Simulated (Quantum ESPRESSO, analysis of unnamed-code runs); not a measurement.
### Sr_i in SrAl2S4 (Cccm): configuration coordinates (+2/+1) (Quantum ESPRESSO)

The cell holds 57 atoms: 9 Sr, 16 Al and 32 S. Its edges and angles: a = 14.691 Å, b = 11.974 Å, c = 11.935 Å, α = 75.8°, β = 52.2°, γ = 52.0°. It derives from SrAl2S4. Nearest the centre at fractional (0.111, 0.111, 0.889): Sr57 at 0.29 Å, S30 at 2.88 Å, S27 at 2.88 Å, S45 at 2.99 Å, S46 at 2.99 Å, S42 at 3.16 Å, S44 at 3.16 Å, S38 at 3.35 Å. The cell carries charge +1.

- method: Quantum ESPRESSO plane-wave DFT, PBEsol, GBRV 1.5 PBEsol potentials; relaxation of all atoms of a defect supercell at fixed charge in a uniform background (and 2 further levels or steps)
- program: Quantum ESPRESSO 7.5 and analysis of the unnamed code runs 0.2.0
- settings of one run: cutoff 612.256 eV, 173 bands, valence S: 6.0, Sr: 10.0, Al: 3.0 e, potential kinds S: us, Sr: us, Al: us
- cost: 10 runs, 1.5 h in all on 4 MPI ranks of Intel Xeon Platinum 8488C (Sapphire Rapids), shared host (the runs of this entry)
- notes: The cell carries charge +1 in a uniform background. The program’s warnings: negative rho. These are differences at fixed charge from uncorrected cell energies; ions beyond the cell can’t answer, so in an ionic host they are too small. No level is placed here, since that needs the host’s edges and a correction. Limits: one start from small random displacements, which can miss a deeper distorted minimum; one cell of 57 atoms at the zone centre, images 11.8 Å apart; that one point can miss the host’s band edges, so a level near an edge may be bound by the sampling alone; PBEsol makes the gap too small and tends to spread out bound carriers.
- ΔQ: 0.95 amu½ Å
- relaxation energy of charge plus 2: 0.03 eV
- relaxation energy of charge plus 1: 0.03 eV
- Huang–Rhys factor of charge plus 1: 1.8

The change of charge moves the atoms by ΔQ = 0.95 amu½ Å, and the cell's lattice takes up 0.03 eV (charge +2) and 0.03 eV (charge +1). From the minimum of charge +1 to that of charge +2 the largest moves are 0.03 to 0.04 Å, by 8 S and 2 Sr atoms, 2.9 to 3.6 Å from the defect's centre.

[Hosts, paths, dates, database ids (printed as entryN), source tags and the programs' standing remarks are cut or masked in the printed files.]
